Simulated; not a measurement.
# Formation energy and levels of the substitutional impurity Al_Sr in SrO (Fm-3m)

Charge states of Al_Sr in SrO (Fm-3m), set against the band edges. Model: a cell of 54 host atoms with 1 Sr taken out and 1 Al put in.

Method: place-levels on r2SCAN runs: charge-transition levels and formation energies with image-charge correction and potential alignment at the atomic sites; PAW set soft_1.

### Step 1. The starting structure

The cell holds 54 atoms: 26 Sr, 27 O and 1 Al. Cell: a = 10.947 Å, b = 10.947 Å, c = 10.947 Å, α = 60.0°, β = 60.0°, γ = 60.0°. It derives from SrO (space group Fm-3m). Nearest the centre at fractional (0.500, 0.500, 0.500): Al27 at 0.00 Å, O30 at 2.58 Å, O36 at 2.58 Å, O52 at 2.58 Å, O48 at 2.58 Å, O46 at 2.58 Å, O34 at 2.58 Å, Sr11 at 3.65 Å.

As a file:

```xyz
54
Lattice="0.0000 7.7404 7.7404 7.7404 0.0000 7.7404 7.7404 7.7404 0.0000" Properties=species:S:1:pos:R:3 pbc="T T T"
Sr    2.5801    2.5801    2.5801
O     0.0000    0.0000    0.0000
Sr    5.1603    5.1603    2.5801
O     2.5801    2.5801    0.0000
Sr    7.7404    7.7404    2.5801
O     5.1603    5.1603    0.0000
Sr    5.1603    2.5801    5.1603
O     2.5801    0.0000    2.5801
Sr    7.7404    5.1603    5.1603
O     5.1603    2.5801    2.5801
Sr   10.3205    7.7404    5.1603
O     7.7404    5.1603    2.5801
Sr    7.7404    2.5801    7.7404
O     5.1603    0.0000    5.1603
Sr   10.3205    5.1603    7.7404
O     7.7404    2.5801    5.1603
Sr   12.9007    7.7404    7.7404
O    10.3205    5.1603    5.1603
Sr    2.5801    5.1603    5.1603
O     0.0000    2.5801    2.5801
Sr    5.1603    7.7404    5.1603
O     2.5801    5.1603    2.5801
Sr    7.7404   10.3205    5.1603
O     5.1603    7.7404    2.5801
Sr    5.1603    5.1603    7.7404
O     2.5801    2.5801    5.1603
Al    7.7404    7.7404    7.7404
O     5.1603    5.1603    5.1603
Sr   10.3205   10.3205    7.7404
O     7.7404    7.7404    5.1603
Sr    7.7404    5.1603   10.3205
O     5.1603    2.5801    7.7404
Sr   10.3205    7.7404   10.3205
O     7.7404    5.1603    7.7404
Sr   12.9007   10.3205   10.3205
O    10.3205    7.7404    7.7404
Sr    2.5801    7.7404    7.7404
O     0.0000    5.1603    5.1603
Sr    5.1603   10.3205    7.7404
O     2.5801    7.7404    5.1603
Sr    7.7404   12.9007    7.7404
O     5.1603   10.3205    5.1603
Sr    5.1603    7.7404   10.3205
O     2.5801    5.1603    7.7404
Sr    7.7404   10.3205   10.3205
O     5.1603    7.7404    7.7404
Sr   10.3205   12.9007   10.3205
O     7.7404   10.3205    7.7404
Sr    7.7404    7.7404   12.9007
O     5.1603    5.1603   10.3205
Sr   10.3205   10.3205   12.9007
O     7.7404    7.7404   10.3205
Sr   12.9007   12.9007   12.9007
O    10.3205   10.3205   10.3205
```

The host's dielectric constants go in as inputs: 3.86 for the electrons alone, 21.43 with the ions, computed on the host (DFPT, PBEsol, on the r2SCAN cell), and a cell off the functional's own equilibrium shifts the ionic part.

The cell's shortest repeat is 10.9 Å.

### Step 2. Charge states

A transition level is the Fermi level at which two charge states cost the same, so each charge needs its own total energy, at its own relaxed structure.

Each atom starts 0.05 Å or so off its site in a random direction: a symmetric start keeps its symmetry, and would miss off-centre moves and Jahn–Teller distortions. Forces are taken at one point at (¼, ¼, ¼). The cell holds 1 electron more than the neutral one, with a uniform background that keeps it neutral on the whole.

The sampling was tested on the host first: at the k-points planned (1x1x1 shifted 0.25 0.25 0.25) its energy lies 0.003 eV an atom from the dense-mesh value, under the bound of 0.02 eV set for this test; that bounds the host's error, not the defect's.

One state's input; the others differ in charge, spin, start and seed, and in occupations where the table says so.

qm1.relax/input.yaml

```yaml
crystal:
  lattice:
    - [0.0, 2.58013597, 2.58013597]
    - [2.58013597, 0.0, 2.58013597]
    - [2.58013597, 2.58013597, 0.0]
  atoms:
    - { symbol: Sr, position: [0.5, 0.5, 0.5] }
    - { symbol: O, position: [0.0, 0.0, 0.0] }
  supercell: [3, 3, 3]
  defects: [{ substitution: { at: 26, symbol: Al } }]
total_charge: -1
basis:
  ecutwfc: 500
  xc_grid: 2
hamiltonian:
  xc: r2scan
  pseudopotentials: { kind: paw, paw: { folder: soft_1 } }
kpoints:
  mp_grid: { grid: [1, 1, 1], shift: [0.25, 0.25, 0.25] }
scf:
  occupations: { method: fixed }
  max_iter: 60
output:
  forces: true
  charged_corrections: { epsilon: 3.86, static_epsilon: 21.43 }
relax:
  f_tol: 0.02
  max_steps: 80
  random_displacement: { amplitude: 0.05, seed: 6563 }
checkpoint:
  write: "../qm1.relax.run"
  compress: false
  write_wavefunctions: true
  write_every: 100000
```

On the command line:

```sh
$ dft run input.yaml --threads 4 --pin off --max-ram 15073MiB --backend cpu --events-out ev --progress --plain --runs-dir out
```

The relaxed structure is kept and the sampling changed to a 2×2×2 shifted mesh.

The run of this state that the levels use, under r2SCAN:

qm1.point/input.yaml

```yaml
crystal:
  checkpoint: "../qm1.relax.run"
  host: checkpoint
total_charge: -1
basis:
  ecutwfc: 500
  xc_grid: 2
hamiltonian:
  xc: r2scan
  pseudopotentials: { kind: paw, paw: { folder: soft_1 } }
kpoints:
  mp_grid: { grid: [2, 2, 2], shift: [0.5, 0.5, 0.5] }
scf:
  occupations: { method: fermi_dirac, width: 0.01 }
  max_iter: 60
output:
  forces: true
  eigenvalues: true
  charged_corrections:
    epsilon: 3.86
    static_epsilon: 21.43
    defect_position: [0.5, 0.5, 0.5]
  eigenstates: { localisation: true }
  populations: true
  band_densities: [{ bands: [v1, v1] }, { bands: [c1, c1] }]
  write_density: true
  write_potential: true
  volumetric_format: npy
checkpoint:
  read: "../qm1.relax.run"
  write: "../qm1.point.run"
  compress: false
  write_wavefunctions: false
  write_every: 100000
```

Relaxations under r2SCAN at one point at (¼, ¼, ¼); times on 4 threads of Arm Neoverse V1, shared host:

| charge | moment (μB) | occupations | outcome | steps | largest displacement against the far atoms (Å) | time |
| --- | --- | --- | --- | --- | --- | --- |
| −1 | 0 | fixed | converged | 12 | 0.56 | 4.3 min |
| 0 | 1 | fixed | converged | 10 | 0.72 | 7.4 min |
| +1 | 0 | fixed | converged | 11 | 0.84 | 3.6 min |

Single points under r2SCAN at a 2×2×2 shifted mesh; times on 4 threads of Arm Neoverse V1, shared host:

| charge | moment (μB) | occupations | outcome | time |
| --- | --- | --- | --- | --- |
| −1 | 0 | fermi-dirac | converged | 2.3 min |
| 0 | 1 | fermi-dirac | converged | 5.6 min |
| +1 | 0 | fermi-dirac | converged | 2.2 min |

Distances (Å) from Al27 to the nearest atoms after relaxation with r2SCAN:

| charge | moment (μB) | 1. | 2. | 3. | 4. | 5. | 6. |
| --- | --- | --- | --- | --- | --- | --- | --- |
| −1 | 0 | O 1.89 | O 1.89 | O 2.88 | O 2.88 | Sr 3.24 | O 3.35 |
| 0 | 1 | O 1.85 | O 1.85 | O 1.85 | Sr 3.21 | Sr 3.21 | Sr 3.21 |
| +1 | 0 | O 1.85 | O 1.85 | O 1.86 | O 1.86 | Sr 3.15 | O 3.35 |

### Step 3. Levels against the band edges, r2SCAN

A charged cell interacts with its images and the background, and its potential has another zero than the host's. place-levels removes the first by a point-charge model, screened by the static dielectric constant since the ions have relaxed around the charge, and the second by comparing potentials at atoms far from the defect.

The host is a run of the defect-free crystal in the same cutoffs, grids and k-points, so that basis and sampling errors cancel in part in the differences. Its band edges come from a run of the primitive cell that searches the zone for them. Chemical potentials are energies per atom of Sr (fcc) and Al (fcc), run with the same functional and cutoff.

levels.point.yaml

```yaml
host:
  run: host.point.run
  levels_from: { run: edges.point.run }
states: [qm1.point.run, q0_M1.point.run, qp1.point.run]
geometry_from:
  qm1.point.run: qm1.relax.run
  q0_M1.point.run: q0_M1.relax.run
  qp1.point.run: qp1.relax.run
chemical_potentials:
  Sr:
    energy: -3555.131429
    dataset: "<sha256 of the dataset>"
  Al:
    energy: -540.418346
    dataset: <sha256 of the dataset>
epsilon: 3.86
static_epsilon: 21.43
vertical:
  - { from: qm1.point.run, to: qm1.point_neutral.run }
  - { from: qp1.point.run, to: qp1.point_neutral.run }
```

On the command line:

```sh
$ dft place-levels levels.point.yaml -- --threads 4 --pin off --max-ram 15073MiB
```

Numbers of over 12 decimals in the logs are rounded to 6 here.

The program printed:

```text
[... repeated set-up lines and file paths are left out, and long positions are rounded to six places ...]
(+1/0) 3.766 eV above the valence edge, 0.033 eV under the conduction edge
(0/-1) 4.076 eV above the valence edge, in the conduction band
formation energy of charge +1: -0.888 eV with the Fermi level at the valence edge
formation energy of charge 0: +2.877 eV with the Fermi level at the valence edge
formation energy of charge -1: +6.953 eV with the Fermi level at the valence edge
vertical -1 to 0: no energy, since no alignment is typed
  the change from vertical[0].from (qm1.point.run) to vertical[0].to (qm1.point_neutral.run): by its potential at epsilon 3.86 it stands at 0.486 0.500 0.514, with an rms radius of about 2.0 Å (1.2 1.1 1.2 Å across the planes of the cell's vectors); [...]
vertical +1 to 0: no energy, since no alignment is typed
  the change from vertical[1].from (qp1.point.run) to vertical[1].to (qp1.point_neutral.run): by its potential at epsilon 3.86 it stands at 0.979 0.979 0.201, with an rms radius of about 6.3 Å (3.6 3.6 3.6 Å across the planes of the cell's vectors); [...]
  edges by r2scan of host.levels_from (edges.point.run), its mesh sampled to repeats of 32.84 Å (the valence edge +0.086 eV and the conduction edge -0.223 eV from those of the host's own run), gap 3.799 eV; the host is sampled to repeats of 21.89 Å
  the defect's cells are sampled to repeats of 21.89 Å, like sampling
  charge +1: -108424.6382 eV with its correction of -0.104 eV, at epsilon 21.43, aligned at sites: -0.2036 eV, mean over 21 atomic sites at or beyond 5.47 Å from the defect at [0.5000, 0.5000, 0.5000], with -0.000000 for the charge's moments and without [...]
  charge 0: +0.000 eV for its dipole among its images, +0.162 omitted
  charge -1: -108401.7650 eV with its correction of +0.325 eV, at epsilon 21.43, aligned at sites: -0.2253 eV, mean over 21 atomic sites at or beyond 5.47 Å from the defect at [0.5000, 0.5000, 0.5000], with +0.000000 for the charge's moments and without [...]
  of states[2] (qp1.point.run): it parts from the run at its places by a charge that spreads by about 3.6 Å along one vector (1.5 Å or more is wide), by its potential at epsilon 3.86, taken for that of held ions (one typed too small widens it), where the cell [...]
  of states[1] (q0_M1.point.run): its alignment with the host at atomic sites is doubtful: the cell is too small to show whether the defect's potential has decayed: take a larger one; [...]
  of states[0] (qm1.point.run): its alignment with the host at atomic sites is doubtful: the cell is too small to show whether the defect's potential has decayed: take a larger one; [...]
  of vertical[0].to (qm1.point_neutral.run): stability_check_not_made
  of vertical[1].from (qp1.point.run): it parts from the run at its places by a charge that spreads by about 3.6 Å along one vector (1.5 Å or more is wide), by its potential at epsilon 3.86, taken for that of held ions (one typed too small widens it), where [...]
  of vertical[1].to (qp1.point_neutral.run): its moments are held at its close (magnetization.spin_locking), by a field of 0.031 eV a Bohr magneton, and its energy and levels are of the state that this holds: a run that lets them go can end lower; [...]
```

Wall time 0.39 s (4 threads of Arm Neoverse V1, shared host).

Levels between the charges placed, in eV above the valence top:

|  | gap (eV) | (+1/0) | (0/−1) |
| --- | --- | --- | --- |
| r2SCAN | 3.80 | 3.77 | 4.08 |

Corrections by state:

| charge | moment (μB) | image terms and alignment (eV) | band filling (eV) | ε used | over the lowest of its charge, as the program ranks them, band filling apart (eV) |
| --- | --- | --- | --- | --- | --- |
| +1 | 0.0 | -0.104 | - | 21.43 | 0.000 |
| 0 | 1.0 | 0.000 | - | - | 0.000 |
| −1 | 0.0 | 0.325 | - | 21.43 | 0.000 |

The charged structures listed were also run neutral, and place-levels reads from each pair, by the potential or the spins, how wide the charge is by which they differ; that can be the carrier of either run.

| charge | rms radius (Å) | spread where it is widest against the cell (Å) | wide from (Å) | reading |
| --- | --- | --- | --- | --- |
| +1 | 6.3 | 3.64 | 1.55 | wide |
| −1 | 2.0 | 1.22 | 1.55 | narrow |

The neutral runs of these pairs need not share the spin of the lowest neutral state, and very wide values only mean spread over the cell.

From the program's caveats on the states, each cut to its opening words:

- charge +1: it parts from the run at its places by a charge that spreads by about 3.6 Å along one vector (1.5 Å or more is wide), by its potential at epsilon 3.86, taken [...]
- charge +1, 0 (1 μB), −1: its alignment with the host at atomic sites is doubtful: the cell is too small to show whether the defect's potential has decayed: take a larger one
- charge +1: the far atoms show a dipole or second moment of the defect's charge, for which the correction takes or leaves out 0.091 eV: further moments aren't read, and [...]
- charge 0 (1 μB): the far atoms show a dipole or second moment of the defect's charge, for which the correction takes or leaves out 0.162 eV: further moments aren't read, and [...]
- charge 0 (1 μB): flagged: stability check not made
- charge −1: the far atoms show a dipole or second moment of the defect's charge, for which the correction takes or leaves out 0.201 eV: further moments aren't read, and [...]

The host's formation energy from the elements is -2.976 eV per atom; it sets how far the chemical potentials can move.

Limit set by the element alone; other compounds of these elements are not counted. Chemical potentials from the elements' reference states: O 0.00 eV, Sr -5.95 eV, Al 0.00 eV. Formation energy by charge state (O-rich; gap 3.80 eV):

| charge | at valence top (eV) | at conduction bottom (eV) | correction included (eV) |
| --- | --- | --- | --- |
| +1 | -6.84 | -3.04 | -0.10 |
| 0 | -3.07 | -3.07 | 0.00 |
| −1 | 1.00 | -2.80 | 0.32 |

Fermi level (eV), lowest formation energy (eV) and a bar from the least value:
```
     0.00      -6.84 
     0.35      -6.49 ###
     0.69      -6.15 #####
     1.04      -5.80 ########
     1.38      -5.46 ###########
     1.73      -5.11 ##############
     2.07      -4.77 #################
     2.42      -4.42 ###################
     2.76      -4.08 ######################
     3.11      -3.73 #########################
     3.45      -3.39 ############################
     3.80      -3.07 ##############################
```

Limit set by the element alone; other compounds of these elements are not counted. Chemical potentials from the elements' reference states: Sr 0.00 eV, O -5.95 eV, Al 0.00 eV. Formation energy by charge state (Sr-rich; gap 3.80 eV):

| charge | at valence top (eV) | at conduction bottom (eV) | correction included (eV) |
| --- | --- | --- | --- |
| +1 | -0.89 | 2.91 | -0.10 |
| 0 | 2.88 | 2.88 | 0.00 |
| −1 | 6.95 | 3.15 | 0.32 |

| Fermi level (eV) | lowest formation energy (eV) |
| --- | --- |
| 0.00 | -0.89 |
| 0.35 | -0.54 |
| 0.69 | -0.20 |
| 1.04 | 0.15 |
| 1.38 | 0.49 |
| 1.73 | 0.84 |
| 2.07 | 1.19 |
| 2.42 | 1.53 |
| 2.76 | 1.88 |
| 3.11 | 2.22 |
| 3.45 | 2.57 |
| 3.80 | 2.88 |

### Step 4. Effect of the sampling

The relaxations' own energies give the levels at their sampling, for comparison.

levels.relax_mesh.yaml

```yaml
host:
  run: host.relax.run
  levels_from: { run: edges.relax.run }
states: [qm1.relax.run, q0_M1.relax.run, qp1.relax.run]
chemical_potentials:
  Sr:
    energy: -3555.131429
    dataset: "<sha256 of the dataset>"
  Al:
    energy: -540.418346
    dataset: <sha256 of the dataset>
```

On the command line:

```sh
$ dft place-levels levels.relax_mesh.yaml -- --threads 4 --pin off --max-ram 15073MiB
```

The program printed:

```text
(+1/0) 3.734 eV above the valence edge, 0.065 eV under the conduction edge
(0/-1) 4.041 eV above the valence edge, in the conduction band
formation energy of charge +1: -0.919 eV with the Fermi level at the valence edge
formation energy of charge 0: +2.815 eV with the Fermi level at the valence edge
formation energy of charge -1: +6.856 eV with the Fermi level at the valence edge
  edges by r2scan of host.levels_from (edges.relax.run), its mesh sampled to repeats of 32.84 Å (the valence edge +0.075 eV and the conduction edge -0.477 eV from those of the host's own run), gap 3.799 eV; the host is sampled to repeats of 10.95 Å
[... the lines on each state left out ...]
```

Elapsed: 0.14 s, on 4 threads.

Levels between neighbouring charges, in eV above the valence top:

|  | gap (eV) | (+1/0) | (0/−1) |
| --- | --- | --- | --- |
| one point at (¼, ¼, ¼) | 3.80 | 3.73 | 4.04 |
| a 2×2×2 shifted mesh | 3.80 | 3.77 | 4.08 |

Going from one point at (¼, ¼, ¼) to a 2×2×2 shifted mesh moves the levels that carry no band-filling term by up to 0.03 eV and formation energies against the elements by up to 0.10 eV.

### Step 5. Summary of results

```
gap of the host                                                          : 3.80 eV (r2SCAN)
level (plus 1/0)                                                         : 3.77 eV above the valence top
level (0/minus 1)                                                        : 4.08 eV above the valence top, past the conduction bottom
lowest of the charges placed, just above the valence top (0.02 eV)       : +1
lowest of the charges placed, just below the conduction bottom (0.02 eV) : 0
lowest formation energy at mid-gap of the charges run, O-rich            : -4.94 eV
lowest formation energy at mid-gap of the charges run, Sr-rich           : 1.01 eV
```

**Reading.** Of the charges placed (−1, 0 and +1), the lowest changes at 3.77 eV (+1/0) above the valence top, in a gap of 3.80 eV. (+1/0) lies nearer to a band edge than the share of the finite-size correction in it (0.10 eV), and that correction holds for a localised charge alone. (+1/0) lies 0.03 eV from a band edge, less than the doubt on such levels. Charges above +1 were not placed, so these runs say nothing of levels that involve them. States placed: +1 at 0 μB; 0 at 1 μB; −1 at 0 μB. Other spin states or structures, where not listed, weren't placed. Al is taken at its element; compounds, which aren't counted here, bound the chemical potentials and would shift these formation energies. The lowest formation energy (O-rich) is negative across the gap, so the defect would form by itself: these chemical potentials lie beyond what competing compounds allow, or the host is unstable against it. Going from one point at (¼, ¼, ¼) to a 2×2×2 shifted mesh moves the levels that carry no band-filling term by up to 0.03 eV and formation energies against the elements by up to 0.10 eV. The program doubts the alignment of potentials for at least one state, a sign that the cell is small. Limits: r2SCAN makes the gap too small and tends to spread out bound carriers; where a gas molecule sets a chemical potential or the host's formation energy, its binding is uncorrected.

[Logs are printed without paths, hosts, clocks, repeated set-up lines and the standing remarks that a program may print on its own settings, such as how far it seeks lower states.]

[Hosts, paths, dates, database ids (printed as entryN), source tags and the programs' standing remarks are cut or masked in the printed files.]

[Where a table of states has a column of steps, it counts the stored structures, which are thinned; the runs took as many ionic steps or more.]

[A defect's name tells the site on which it was built; relaxed atoms can leave that site.]

[For some hosts the program warned that the k-mesh of the response run may be too coarse for force constants and the static dielectric constant; such warnings are not shown here.]
